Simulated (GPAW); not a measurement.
An input for GPAW 26.7.0 (GeAs (P-1)):

```python
import json
import numpy as np
from gpaw.mpi import world
from gpaw.response.g0w0 import G0W0

gw = G0W0('full.gpw',
    filename='gw',
    kpts=[0, 3],
    bands=(25, 29),
    ecut=50,
    nbands=237,
    integrate_gamma='WS',
    ppa=True)
gw.calculate()
res = {mode: {k: v for k, v in r.items() if k != 'sigma_eskwn'}
       for mode, r in gw.all_results.items()}

if world.rank == 0:
    with open('result.json', 'w') as f:
        json.dump(res, f, default=lambda x: x.tolist())
```

```sh
mpirun -n 8 gpaw python run.py
```

The stored states that it reads are on a 4×2×2 mesh. The cell holds 12 atoms: 6 Ge and 6 As. Cell: a = 3.788 Å, b = 8.468 Å, c = 9.823 Å, α = 75.1°, β = 90.0°, γ = 77.1°.

How long will it take on 8 MPI ranks of Arm Neoverse V2, shared host, and how much memory?

It took 1.7 min; on shared hardware allow 51 s to 3.4 min. Peak host memory was 4.8 GiB.

The screening grows as filled bands × empty bands × pairs of k points, times the square of the screening basis for the matrix.

[Paths, hosts, dates, memory and timing lines, banners, echoed tables and standing remarks are left out of the program output.]

[Logs are printed without paths, hosts, clocks, repeated set-up lines and the standing remarks that a program may print on its own settings, such as how far it seeks lower states.]

[Runs of the session that timed out or met a known fault of the program may be left out.]

[Hosts, paths, dates, database ids (printed as entryN), source tags and the programs' standing remarks are cut or masked in the printed files.]
